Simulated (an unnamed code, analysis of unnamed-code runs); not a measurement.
# Migration in TiO2 (Pbcn): V_Ti hop (3.4 Å), charge 0

Wanted: path and barrier of a jump of Ti in TiO2 (Pbcn) at charge 0. The case: V_Ti hop (3.4 Å), in a cell of 96 host atoms with 1 Ti taken out.

Calculated with the unnamed code; plane-wave PAW DFT, PBEsol; nudged elastic band between two relaxed defect structures.

## (1) Set-up

The cell holds 95 atoms: 31 Ti and 64 O. Its edges and angles: a = 9.076 Å, b = 10.990 Å, c = 9.758 Å, α = 90.0°, β = 90.0°, γ = 90.0°. It derives from TiO2 (space group Pbcn). Nearest the centre at fractional (0.375, 0.376, 0.500): O17 at 0.84 Å, Ti1 at 1.72 Å, O47 at 2.06 Å, O7 at 2.17 Å, O54 at 2.32 Å, O6 at 2.50 Å, Ti75 at 2.86 Å, Ti15 at 2.87 Å.

The cell's shortest repeat is 9.1 Å.

## (2) Relaxation of the start point, charge 0

A barrier is counted from a minimum, so both ends are relaxed first. Small random displacements break the symmetry of the ideal sites, so that the defect can distort if it gains by it. A width of 0.01 eV lets levels that lie close at the Fermi energy share an electron.

A first try with fixed occupations did not converge, so this run has a small smearing.

The input, q0.start_smeared/input.yaml:

```yaml
crystal:
  lattice:
    - [9.07556403, 0.0, 0.0]
    - [0.0, 10.98982655, 0.0]
    - [0.0, 0.0, 9.75788854]
  atoms:
    - { symbol: Ti, position: [0.25, 0.33756261, 0.375] }
    - { symbol: Ti, position: [0.0, 0.41243739, 0.125] }
    - { symbol: Ti, position: [0.25, 0.16243739, 0.125] }
    - { symbol: Ti, position: [0.0, 0.08756261, 0.375] }
    - { symbol: O, position: [0.36421686, 0.30910843, 0.04060294] }
    - { symbol: O, position: [0.11421686, 0.44089157, 0.45939706] }
    - { symbol: O, position: [0.38578314, 0.44089157, 0.29060294] }
    - { symbol: O, position: [0.13578314, 0.30910843, 0.20939706] }
    - { symbol: O, position: [0.36421686, 0.19089157, 0.29060294] }
[... 2 atom lines left out ...]
    - { symbol: O, position: [0.13578314, 0.19089157, 0.45939706] }
    - { symbol: Ti, position: [0.25, 0.33756261, 0.875] }
    - { symbol: Ti, position: [0.0, 0.41243739, 0.625] }
    - { symbol: Ti, position: [0.25, 0.16243739, 0.625] }
[... 1 atom line left out ...]
    - { symbol: O, position: [0.36421686, 0.30910843, 0.54060295] }
[... 1 atom line left out ...]
    - { symbol: O, position: [0.38578314, 0.44089157, 0.79060294] }
    - { symbol: O, position: [0.13578314, 0.30910843, 0.70939706] }
    - { symbol: O, position: [0.36421686, 0.19089157, 0.79060294] }
    - { symbol: O, position: [0.11421686, 0.05910843, 0.70939706] }
    - { symbol: O, position: [0.38578314, 0.05910843, 0.54060295] }
[... 4 atom lines left out ...]
    - { symbol: Ti, position: [0.0, 0.58756261, 0.375] }
[... 4 atom lines left out ...]
    - { symbol: O, position: [0.36421686, 0.69089157, 0.29060294] }
    - { symbol: O, position: [0.11421686, 0.55910843, 0.20939706] }
    - { symbol: O, position: [0.38578314, 0.55910843, 0.04060294] }
    - { symbol: O, position: [0.13578314, 0.69089157, 0.45939706] }
[... 2 atom lines left out ...]
    - { symbol: Ti, position: [0.25, 0.66243739, 0.625] }
[... 1 atom line left out ...]
    - { symbol: O, position: [0.36421686, 0.80910843, 0.54060295] }
[... 3 atom lines left out ...]
    - { symbol: O, position: [0.36421686, 0.69089157, 0.79060294] }
    - { symbol: O, position: [0.11421686, 0.55910843, 0.70939706] }
    - { symbol: O, position: [0.38578314, 0.55910843, 0.54060295] }
[... 1 atom line left out ...]
    - { symbol: Ti, position: [0.75, 0.33756261, 0.375] }
    - { symbol: Ti, position: [0.5, 0.41243739, 0.125] }
[... 1 atom line left out ...]
    - { symbol: Ti, position: [0.5, 0.08756261, 0.375] }
[... 1 atom line left out ...]
    - { symbol: O, position: [0.61421686, 0.44089157, 0.45939706] }
[... 1 atom line left out ...]
    - { symbol: O, position: [0.63578314, 0.30910843, 0.20939706] }
[... 3 atom lines left out ...]
    - { symbol: O, position: [0.63578314, 0.19089157, 0.45939706] }
[... 1 atom line left out ...]
    - { symbol: Ti, position: [0.75, 0.16243739, 0.625] }
[... 1 atom line left out ...]
    - { symbol: O, position: [0.86421686, 0.30910843, 0.54060295] }
[... 2 atom lines left out ...]
    - { symbol: O, position: [0.63578314, 0.30910843, 0.70939706] }
[... 1 atom line left out ...]
    - { symbol: O, position: [0.61421686, 0.05910843, 0.70939706] }
[... 5 atom lines left out ...]
    - { symbol: Ti, position: [0.5, 0.58756261, 0.375] }
[... 5 atom lines left out ...]
    - { symbol: O, position: [0.61421686, 0.55910843, 0.20939706] }
[... 1 atom line left out ...]
    - { symbol: O, position: [0.63578314, 0.69089157, 0.45939706] }
[... 2 atom lines left out ...]
    - { symbol: Ti, position: [0.75, 0.66243739, 0.625] }
    - { symbol: Ti, position: [0.5, 0.58756261, 0.875] }
[... 5 atom lines left out ...]
    - { symbol: O, position: [0.61421686, 0.55910843, 0.70939706] }
    - { symbol: O, position: [0.88578314, 0.55910843, 0.54060295] }
    - { symbol: O, position: [0.63578314, 0.69089157, 0.95939706] }
basis:
  ecutwfc: 420
  xc_grid: 2
hamiltonian:
  xc: pbesol
kpoints:
  mp_grid: { grid: [1, 1, 1], shift: [0.25, 0.25, 0.25] }
scf:
  occupations: { method: fermi_dirac, width: 0.01 }
  max_iter: 120
output:
  forces: true
relax:
  f_tol: 0.02
  max_steps: 70
  random_displacement: { amplitude: 0.03, seed: 1248 }
```

Command:

```console
$ dft run input.yaml --threads 32 --pin off --max-ram 84787MiB --backend cuda --events-out ev --progress --plain --runs-dir out --max-vram 78GiB
```

Output:

```text
[... repeated set-up lines and file paths are left out, and long positions are rounded to six places ...]
[...]
Engine: dft, aarch64-unknown-linux-gnu
[...]
Pseudopotential: Ti, paw, valence charge 12, recommended cutoff 420 eV (normal), Ti.paw
Pseudopotential: O, paw, valence charge 6, recommended cutoff 420 eV (normal), O.paw
Functional definition: PBEsol
[...]
Crystal: 95 atoms, lattice volume = 973.241 Å³
Basis set: ecut = 420 eV, 19047 PW (Γ), exchange–correlation on 128×150×144 points (8 copies of the dense FFT grid, shifted against one another)
Bands: 473, of which v1, the nominal top of the filled ones, is band 378 counted from 1 (377 counted from 0)
[...]
k-points: 1
[...]
SCF 1 converged in 20 iterations: F = -112702.642529 eV  dr2 = 8.92e-6
[...]
relax step   1: F+E_penalty+E_count = -112702.64252853 eV  Δ(F+E_penalty+E_count) = +0.000e0 eV  max|allowed force component| = 1.837e0 eV/Å  Δτ_max = 0.0000 Å  (20 SCF iters, dr2 threshold 1.00e-5 eV [...]
[... the SCF cycles and remarks between the steps are left out from here to the last step ...]
relax step   9: F+E_penalty+E_count = -112704.75832831 eV  Δ(F+E_penalty+E_count) = -1.437e-3 eV  max|allowed force component| = 7.510e-2 eV/Å  Δτ_max = 0.0215 Å  (11 SCF iters, dr2 threshold 5.85e-6  [...]
relax step  10: F+E_penalty+E_count = -112704.75606928 eV  Δ(F+E_penalty+E_count) = +2.259e-3 eV  max|allowed force component| = 1.078e-1 eV/Å  Δτ_max = 0.0222 Å  (12 SCF iters, dr2 threshold 3.23e-6  [...]
[...]
relax step  13: F+E_penalty+E_count = -112704.76120391 eV  Δ(F+E_penalty+E_count) = -4.559e-4 eV  max|allowed force component| = 6.830e-3 eV/Å  Δτ_max = 0.0055 Å  (16 SCF iters, accepted)
[...]
```

Wall time 17 s (1 × NVIDIA GB200 with 32 threads of Arm Neoverse V2, shared host); peak memory 1.4 GiB.

Step by step:

```tsv
step	energy less that of the first step (eV)	largest force component (eV/Å)
1	0.0000	1.8366
3	-1.8573	0.5674
5	-2.0901	0.1531
7	-2.1119	0.1041
9	-2.1158	0.0751
11	-2.1182	0.0247
13	-2.1187	0.0068
```

The atoms that moved most (Å, from the sites as typed, ahead of the random displacement, the mean shift of all atoms taken out):

```tsv
atom	dx	dy	dz	length
O19	-0.103	0.115	0.266	0.307
O54	0.099	0.103	-0.242	0.281
Ti87	0.041	-0.079	-0.157	0.181
Ti75	-0.031	-0.089	0.148	0.175
O67	0.090	-0.085	0.045	0.131
O47	-0.089	0.092	-0.029	0.131
O17	-0.090	-0.083	-0.044	0.130
Ti62	-0.071	0.090	0.059	0.129
```

Neighbours of Ti1 at the end:

```tsv
atom	distance (Å)
O17	1.787
O7	1.890
O6	1.905
O8	2.046
O9	2.071
O12	2.083
Ti15	2.933
Ti3	3.126
O47	3.178
```

Numbers from this step:

| Quantity | Value |
| --- | --- |
| free energy | -112704.7612 eV |
| smearing term TS | 0.02005 eV |
| r.m.s. move of the farther half of the atoms | 0.03334 Å |
| largest move from the ideal geometry of this structure, a common shift of the far atoms taken out | 0.3114 Å |

The relaxation gained 2.119 eV and ended with a largest force component of 0.0068 eV/Å.

## (3) Relaxation of the end point, charge 0

The end point is relaxed in the same cell and settings, so that the two energies compare. Atoms more than 3.2 Å from the middle of the hop start where the first relaxation left them, the nearer ones on or close to their ideal places, with small random displacements.

The input, q0.end/input.yaml:

```yaml
crystal:
  lattice:
    - [9.07556403, 0.0, 0.0]
    - [0.0, 10.98982655, 0.0]
    - [0.0, 0.0, 9.75788854]
  atoms:
    - { symbol: Ti, position: [0.5, 0.413505, 0.625] }
    - { symbol: Ti, position: [0.00023096, 0.40998781, 0.12593753] }
[... 3 atom lines left out ...]
    - { symbol: O, position: [0.11421686, 0.44089157, 0.45939706] }
    - { symbol: O, position: [0.38578314, 0.44089157, 0.29060294] }
[... 1 atom line left out ...]
    - { symbol: O, position: [0.36421686, 0.19089157, 0.29060294] }
[... 2 atom lines left out ...]
    - { symbol: O, position: [0.13578314, 0.19089157, 0.45939706] }
[... 2 atom lines left out ...]
    - { symbol: Ti, position: [0.25, 0.16243739, 0.625] }
[... 1 atom line left out ...]
    - { symbol: O, position: [0.36421686, 0.30910843, 0.54060295] }
[... 1 atom line left out ...]
    - { symbol: O, position: [0.38578314, 0.44089157, 0.79060294] }
    - { symbol: O, position: [0.13578314, 0.30910843, 0.70939706] }
[... 26 atom lines left out ...]
    - { symbol: O, position: [0.38578314, 0.55910843, 0.54060295] }
[... 6 atom lines left out ...]
    - { symbol: O, position: [0.61421686, 0.44089157, 0.45939706] }
[... 20 atom lines left out ...]
    - { symbol: Ti, position: [0.5, 0.58756261, 0.375] }
[... 19 atom lines left out ...]
    - { symbol: O, position: [0.63687297, 0.69256017, 0.95742775] }
basis:
  ecutwfc: 420
  xc_grid: 2
hamiltonian:
  xc: pbesol
kpoints:
  mp_grid: { grid: [1, 1, 1], shift: [0.25, 0.25, 0.25] }
scf:
  occupations: { method: fermi_dirac, width: 0.01 }
  max_iter: 120
output:
  forces: true
relax:
  f_tol: 0.02
  max_steps: 70
  random_displacement: { amplitude: 0.01, seed: 1248 }
```

Output:

```text
[...]
Crystal: 95 atoms, lattice volume = 973.241 Å³
Basis set: ecut = 420 eV, 19047 PW (Γ), exchange–correlation on 128×150×144 points (8 copies of the dense FFT grid, shifted against one another)
Bands: 473, of which v1, the nominal top of the filled ones, is band 378 counted from 1 (377 counted from 0)
[...]
k-points: 1
[...]
SCF 1 converged in 21 iterations: F = -112701.917059 eV  dr2 = 7.34e-6
[...]
relax step   1: F+E_penalty+E_count = -112701.91705919 eV  Δ(F+E_penalty+E_count) = +0.000e0 eV  max|allowed force component| = 2.917e0 eV/Å  Δτ_max = 0.0000 Å  (21 SCF iters, dr2 threshold 1.00e-5 eV [...]
[...]
relax step   9: F+E_penalty+E_count = -112704.78546654 eV  Δ(F+E_penalty+E_count) = -1.838e-3 eV  max|allowed force component| = 3.373e-2 eV/Å  Δτ_max = 0.0090 Å  (8 SCF iters, dr2 threshold 1.63e-6 e [...]
[...]
relax step  11: F+E_penalty+E_count = -112704.78650267 eV  Δ(F+E_penalty+E_count) = -3.601e-4 eV  max|allowed force component| = 1.322e-2 eV/Å  Δτ_max = 0.0046 Å  (8 SCF iters, accepted)
[...]
```

Run time: 11 s. Hardware: 1 × NVIDIA GB200 with 32 threads; peak memory 1.3 GiB; 38 s of CPU time.

The steps of the relaxation:

```tsv
step	energy less that of the first step (eV)	largest force component (eV/Å)
1	0.0000	2.9166
3	-2.5531	0.8599
5	-2.8187	0.3543
7	-2.8625	0.0621
9	-2.8684	0.0337
11	-2.8694	0.0132
```

The atoms that moved most (Å, from the sites as typed, ahead of the random displacement):

```tsv
atom	dx	dy	dz	length
O17	0.103	-0.111	0.294	0.331
O8	-0.106	-0.094	-0.250	0.288
Ti87	0.003	0.078	0.176	0.193
Ti3	0.100	0.075	0.142	0.189
Ti15	-0.063	0.075	-0.148	0.177
Ti28	0.070	-0.087	0.076	0.135
O67	-0.043	0.116	-0.053	0.135
O24	0.092	-0.013	-0.097	0.135
```

Neighbours of Ti1 at the end:

```tsv
atom	distance (Å)
O17	1.787
O67	1.896
O54	1.940
O19	1.959
O47	2.046
O93	2.101
Ti75	3.087
Ti87	3.108
```

Numbers from this step:

| Property | Result |
| --- | --- |
| free energy | -112704.7865 eV |
| smearing term TS | 0.007539 eV |
| r.m.s. move of the farther half of the atoms | 0.03772 Å |
| largest move from the ideal geometry of this structure, a common shift of the far atoms taken out | 0.3344 Å |

The relaxation gained 2.869 eV and ended with a largest force component of 0.013 eV/Å. The end lies 0.025 eV below the start.

(Continued in part 2 of 3.)

[Logs are printed without paths, hosts, clocks, repeated set-up lines and the standing remarks that a program may print on its own settings, such as how far it seeks lower states.]

[Hosts, paths, dates, database ids (printed as entryN), source tags and the programs' standing remarks are cut or masked in the printed files.]
